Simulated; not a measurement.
# The vacancy V_Ga (site 2) in Ga2O3 (C2/m) at charge +1

Wanted: the geometry of V_Ga (site 2) at charge +1 in Ga2O3 (C2/m), and the states that it brings. We take a cell of 120 host atoms with 1 Ga taken out.

Main program and level: unnamed code; plane-wave PAW DFT, r2SCAN; relaxation and single points of a defect supercell at fixed charge in a uniform background.

In doubt: warnings of the run leave room for a lower electronic state (step 2), so energies may not be the lowest and differences between runs may mislead.

## Step 1: The starting structure

The cell holds 119 atoms: 47 Ga and 72 O. Its edges and angles: a = 12.253 Å, b = 9.117 Å, c = 11.616 Å, α = 90.0°, β = 103.8°, γ = 90.0°. It derives from Ga2O3 (space group C2/m). Nearest the centre at fractional (0.341, 0.667, 0.343): O89 at 1.94 Å, O59 at 1.94 Å, O98 at 1.94 Å, O94 at 2.01 Å, O53 at 2.08 Å, O92 at 2.08 Å, Ga41 at 3.04 Å, Ga1 at 3.04 Å. The cell carries charge +1.

Known beforehand: the electronic dielectric constant, (4.07, 4.18, 4.18), and the static one, principal values (10.78, 10.83, 13.86), computed on the host (DFPT, PBEsol, on the r2SCAN cell), and a cell off the functional's own equilibrium shifts the ionic part.

The cell's shortest repeat is 9.1 Å.

The run is spin-polarised, with the moment locked to 2 μB.

## Step 2: Relaxing the atoms, r2SCAN

Random displacements of about 0.05 Å break the site symmetry at the start, so that the relaxation can reach a distorted minimum if there is one. Forces are taken at one point at (¼, ¼, ¼). The cell holds 1 electron fewer than the neutral one, with a uniform background that keeps it neutral on the whole. The moment is locked at 2 μB to get this spin state; other moments, where tried, are runs of their own.

The input, qp1_M2.relax/input.yaml:

```yaml
crystal:
  lattice:
    - [12.25319083, 0.0, -0.00523009]
    - [0.0, 3.03896096, 0.0]
    - [-1.38346229, 0.0, 5.64095242]
  atoms:
    - { symbol: Ga, position: [0.34129147, 0.0, 0.68554557] }
    - { symbol: Ga, position: [0.84129147, 0.5, 0.68554557] }
    - { symbol: Ga, position: [0.15870853, 0.5, 0.31445443] }
    - { symbol: Ga, position: [0.65870853, 0.0, 0.31445443] }
    - { symbol: Ga, position: [0.4094761, 0.5, 0.2051927] }
    - { symbol: Ga, position: [0.9094761, 0.0, 0.2051927] }
    - { symbol: Ga, position: [0.0905239, 0.0, 0.7948073] }
    - { symbol: Ga, position: [0.5905239, 0.5, 0.7948073] }
    - { symbol: O, position: [0.003746, 0.5, 0.74380369] }
    - { symbol: O, position: [0.503746, 0.0, 0.74380369] }
    - { symbol: O, position: [0.496254, 0.0, 0.25619631] }
    - { symbol: O, position: [0.996254, 0.5, 0.25619631] }
    - { symbol: O, position: [0.32666853, 0.5, 0.43647625] }
    - { symbol: O, position: [0.82666853, 0.0, 0.43647625] }
    - { symbol: O, position: [0.17333147, 0.0, 0.56352375] }
    - { symbol: O, position: [0.67333147, 0.5, 0.56352375] }
    - { symbol: O, position: [0.16419004, 0.0, 0.10911846] }
    - { symbol: O, position: [0.66419004, 0.5, 0.10911846] }
    - { symbol: O, position: [0.33580996, 0.5, 0.89088154] }
    - { symbol: O, position: [0.83580996, 0.0, 0.89088154] }
  supercell: [1, 3, 2]
  defects: [{ vacancy: 80 }]
total_charge: 1
basis:
  ecutwfc: 500
  xc_grid: 2
hamiltonian:
  xc: r2scan
  pseudopotentials: { kind: paw, paw: { folder: soft_1 } }
kpoints:
  mp_grid: { grid: [1, 1, 1], shift: [0.25, 0.25, 0.25] }
magnetization:
  spin_polarized: true
  initial_magnetization: 2
  spin_locking: { lock_magnetization: hard }
scf:
  occupations: { method: fixed }
  max_iter: 80
output:
  forces: true
  charged_corrections:
    epsilon: [4.07, 4.18, 4.18]
    static_epsilon: [[11.02, 0.0, -0.83], [0.0, 10.83, 0.0], [-0.83, 0.0, 13.62]]
relax:
  f_tol: 0.02
  max_steps: 80
  random_displacement: { amplitude: 0.05, seed: 1627 }
checkpoint:
  write: "../qp1_M2.relax.run"
  compress: false
  write_wavefunctions: true
  write_every: 100000
```

Started as:

```bash
dft run input.yaml --threads 32 --pin off --max-ram 56524MiB --backend cuda --events-out ev --progress --plain --runs-dir out --max-vram 78GiB
```

Output:

```text
Warning: This run holds its total moment fixed (magnetization.spin_locking.lock_magnetization: hard) and mixes its density by anderson or broyden (scf.mixing.algorithm, typed or taken by auto). Slabs  [...]
Engine: dft, aarch64-unknown-linux-gnu
[...]
Pseudopotential: Ga, paw, valence charge 13, recommended cutoff 500 eV (meta_gga), soft_1/Ga.paw
Pseudopotential: O, paw, valence charge 6, recommended cutoff 500 eV (meta_gga), soft_1/O.paw
Functional definition: r2SCAN
[...]
Crystal: 119 atoms, lattice volume = 1260.180 Å³
Basis set: ecut = 500 eV, 32007 PW (Γ), exchange–correlation on 180×144×180 points (8 copies of the dense FFT grid, shifted against one another)
Bands: 641, of which v1, the nominal top of the filled ones, is band 521 counted from 1 (520 counted from 0)
[...]
spin=Collinear: Resta preconditioning applied to the charge; magnetization (m = ρ↑ − ρ↓) channel mixes plain (no charge-response kernel on spin).
SCF iter   2: F=—  HF=-219150.791599 eV  |F-HF|=—  |Δ(HF+E_count)|=    1.80e1  Δρ=5.00e-2 (↑4.72e-2 ↓5.00e-2)  dr2=7.21e1  dr2_τ=6.83e-1  dr2_m=5.55e-1  M=2.000 μB ∫|m|=2.611 μB  β_m=1.20  ethr=3.10e- [...]
[...]
SCF iter  36: F=—  HF=-219137.700278 eV  |F-HF|=—  |Δ(HF+E_count)|=   1.36e-1  Δρ=1.17e-2 (↑1.17e-2 ↓2.29e-3)  dr2=2.97e0  dr2_τ=3.89e-2  dr2_m=3.30e-1  M=2.000 μB ∫|m|=4.221 μB  β_m=1.20  ethr=1.43e- [...]
[...]
SCF 1 converged in 53 iterations: F = -219137.583928 eV  dr2 = 1.26e-6
[...]
relax step   1: F+E_penalty+E_count = -219137.58392787 eV  Δ(F+E_penalty+E_count) = +0.000e0 eV  max|allowed force component| = 2.616e0 eV/Å  Δτ_max = 0.0000 Å  (53 SCF iters, dr2 threshold 1.00e-5 eV [...]
[...]
relax step   9: F+E_penalty+E_count = -219141.50276736 eV  Δ(F+E_penalty+E_count) = -4.286e-4 eV  max|allowed force component| = 1.236e-2 eV/Å  Δτ_max = 0.0110 Å  (10 SCF iters, accepted)
[...]
SCF converged after 2 iterations
[...]
```

Elapsed: 54 s, on 1 × NVIDIA GB200 with 32 threads of Arm Neoverse V2, shared host; peak memory 4.1 GiB; 2 min of CPU time.

Relaxation path:

```csv
step,energy less that of the first step (eV),largest force component (eV/Å)
1,0.0000,2.6156
2,-2.4338,1.5219
3,-3.6449,0.6597
4,-3.2832,1.0907
5,-3.8891,0.1398
6,-3.9097,0.0827
7,-3.9163,0.0569
8,-3.9184,0.0277
9,-3.9188,0.0124
```

Relaxation step 4 was tried and not accepted.

The atoms that moved most (Å, from the sites as typed, ahead of the random displacement, the mean shift of all atoms taken out):

```csv
atom,dx,dy,dz,length
O59,-0.310,-0.215,0.121,0.396
O98,-0.309,0.215,0.121,0.395
O90,-0.047,0.000,0.227,0.232
O110,-0.012,0.000,-0.207,0.208
O92,-0.055,0.152,-0.030,0.164
O53,-0.056,-0.151,-0.030,0.164
O94,-0.145,-0.001,-0.074,0.163
Ga41,-0.011,-0.013,-0.089,0.091
```

The largest force component ends at 0.0124 eV/Å, within the tolerance of 0.02 eV/Å. The energy fell by 3.92 eV, counted from the randomly displaced start.

Neighbours of the ideal centre at the end:

```csv
atom,distance (Å)
O89,1.958
O94,2.178
O53,2.204
O92,2.210
O59,2.251
O98,2.256
Ga41,3.050
Ga1,3.056
```

## Step 3: Levels and charges at this geometry

Defect states can disperse in a cell of this size, so the energy is taken again at a 2×2×2 shifted mesh, on the relaxed structure. This run also reports how far each state near the gap is spread, and the spin density at the nuclei.

The sampling is now a 2×2×2 shifted mesh.

The input, qp1_M2.point/input.yaml:

```yaml
crystal:
  checkpoint: "../qp1_M2.relax.run"
  host: checkpoint
total_charge: 1
basis:
  ecutwfc: 500
  xc_grid: 2
hamiltonian:
  xc: r2scan
  pseudopotentials: { kind: paw, paw: { folder: soft_1 } }
kpoints:
  mp_grid: { grid: [2, 2, 2], shift: [0.5, 0.5, 0.5] }
magnetization:
  spin_polarized: true
  initial_magnetization: 2
  spin_locking: { lock_magnetization: hard }
scf:
  occupations: { method: fermi_dirac, width: 0.01 }
  max_iter: 80
output:
  forces: true
  eigenvalues: true
  charged_corrections:
    epsilon: [4.07, 4.18, 4.18]
    static_epsilon: [[11.02, 0.0, -0.83], [0.0, 10.83, 0.0], [-0.83, 0.0, 13.62]]
    defect_position: [0.341291, 0.666667, 0.342773]
  eigenstates: { localisation: true }
  populations: true
  efg: {}
checkpoint:
  read: "../qp1_M2.relax.run"
  write: "../qp1_M2.point.run"
  compress: false
  write_wavefunctions: false
  write_every: 100000
```

Output:

```text
[...]
crystal.checkpoint: the structure is that of <dir>, a `relax` run, at its step 9: its result, under r2scan at a charge of 1 e; 119 atoms read, 0 with a starting moment; crystal.structure_sha256 for th [...]
[...]
Crystal: 119 atoms, lattice volume = 1260.180 Å³
Basis set: ecut = 500 eV, 32007 PW (Γ), exchange–correlation on 180×144×180 points (8 copies of the dense FFT grid, shifted against one another)
Bands: 641, of which v1, the nominal top of the filled ones, is band 521 counted from 1 (520 counted from 0)
[...]
k-points: 4 of 8 (time reversal used)
[...]
SCF iter   1: F=—  HF=-219141.489747 eV  |F-HF|=—  |Δ(HF+E_count)|=         —  Δρ=8.96e-5 (↑4.31e-5 ↓8.96e-5)  dr2=1.18e-4  dr2_τ=2.00e-6  dr2_m=2.67e-5  M=2.000 μB ∫|m|=4.439 μB  β_m=1.20  ethr=3.99e [...]
[...]
SCF 1 converged in 9 iterations: F = -219141.493009 eV  dr2 = 3.54e-8
[...]
SCF converged after 9 iterations
[...]
--- Löwdin populations: 119 sites ---
[...]
spilling = 0.002674 (of n_electrons = 1042.000000)
[...]
```

It took 17 s on 1 × NVIDIA GB200 with 32 threads; peak memory 5.2 GiB; 4.3 min of CPU time.

Under r2SCAN at a 2×2×2 shifted mesh the largest force component on this structure is 0.02 eV/Å.

States next to the filling edge at the first k-point, on the run's own zero (eigenstates.tsv). The participation number counts the atoms that a state is spread over, of 119; bands count from 0.

```csv
spin,band,energy (eV),occupation,participation,largest share on,share
down,514,7.272,1.00,23.2,O69,0.09
down,515,7.316,1.00,37.3,O91,0.06
down,516,7.333,1.00,34.4,O11,0.08
down,517,7.348,1.00,34.4,O108,0.08
down,518,7.366,1.00,42.2,O52,0.05
down,519,7.431,1.00,28.0,O57,0.08
down,520,7.865,0.00,3.0,O94,0.56
down,521,8.239,0.00,4.5,O59,0.33
down,522,8.408,0.00,3.5,O98,0.37
down,523,11.420,0.00,115.4,Ga107,0.01
down,524,12.224,0.00,110.4,Ga86,0.01
up,516,7.258,1.00,35.7,O51,0.06
up,517,7.283,1.00,25.7,O70,0.08
up,518,7.311,1.00,31.2,O69,0.08
up,519,7.335,1.00,30.2,O29,0.09
up,520,7.343,1.00,27.7,O51,0.08
up,521,7.403,1.00,35.0,O57,0.07
up,522,8.143,0.00,2.2,O89,0.65
up,523,11.401,0.00,115.6,Ga104,0.01
up,524,12.194,0.00,110.9,Ga86,0.01
up,525,12.380,0.00,110.3,Ga8,0.02
up,526,13.019,0.00,110.8,Ga26,0.02
```

Under r2SCAN at the first k-point of a 2×2×2 shifted mesh, the highest filled state is spin down, spread over 28 of 119 atoms, and the lowest empty one, 0.43 eV above it, is spin down, spread over 3 of 119 atoms.

The largest moments in the atoms' spheres: O59 0.69, O98 0.69, O89 -0.62, O94 0.62, O90 -0.16, O37 0.12 μB.

From the caveats of place-levels on the r2SCAN run of this state at a 2×2×2 shifted mesh, each cut to its opening words:

- charge +1 (2 μB): it parts from the run at its places by a charge that spreads by about 1.6 Å along one vector (1.6 Å or more is wide), by its potential at epsilon [4.07, 4.18, [...]
- charge +1 (2 μB): flagged: stability check not made

## Step 4: Results

- charge: +1
- total moment: 2.00 μB, locked in the input
- energy gained in the first finished relaxation of this state as set up: 3.92 eV, from the randomly displaced start
- largest displacement from the ideal sites: 0.40 Å
- atoms nearest to the centre: O 1.96, O 2.18, O 2.20, O 2.21, O 2.25, O 2.26 Å
- highest filled state at the first k-point: spin down, spread over 28 of 119 atoms
- lowest empty state at the first k-point: 0.43 eV above it, spin down, spread over 3 of 119 atoms
- largest moment in an atom's sphere: 0.69 μB on O59; 2 others come within a tenth of that

**Reading.** At charge +1 the cell relaxes by 3.92 eV from its start (a figure that depends in part on that start) in its first finished relaxation; after the last one (r2SCAN) atoms stand up to 0.40 Å from the ideal sites; at the first k-point the highest filled state is spread over 28 of 119 atoms and the lowest empty one lies 0.43 eV above it. place-levels (r2SCAN) holds charge +1 at 2 μB (lowest) and 0 μB (1.15 eV over the lowest), and puts (+1/0) at 0.14 eV above the valence top, with a gap of 3.04 eV. The energy fell by 3.919 eV from the randomly displaced start; against the sites as typed, O59 ends farthest off, by 0.40 Å, once the mean shift is taken out. Against a neutral run at the same places, place-levels reads the difference in charge as wide (1.61 Å where it is widest against the cell, wide from 1.58 Å); the carrier so read can be that of either run. Limits: r2SCAN makes the gap too small and tends to spread out bound carriers.

[Logs are printed without paths, hosts, clocks, repeated set-up lines and the standing remarks that a program may print on its own settings, such as how far it seeks lower states.]

[Hosts, paths, dates, database ids (printed as entryN), source tags and the programs' standing remarks are cut or masked in the printed files.]

[A defect's name tells the site on which it was built; relaxed atoms can leave that site.]

[For some hosts the program warned that the k-mesh of the response run may be too coarse for force constants and the static dielectric constant; such warnings are not shown here.]
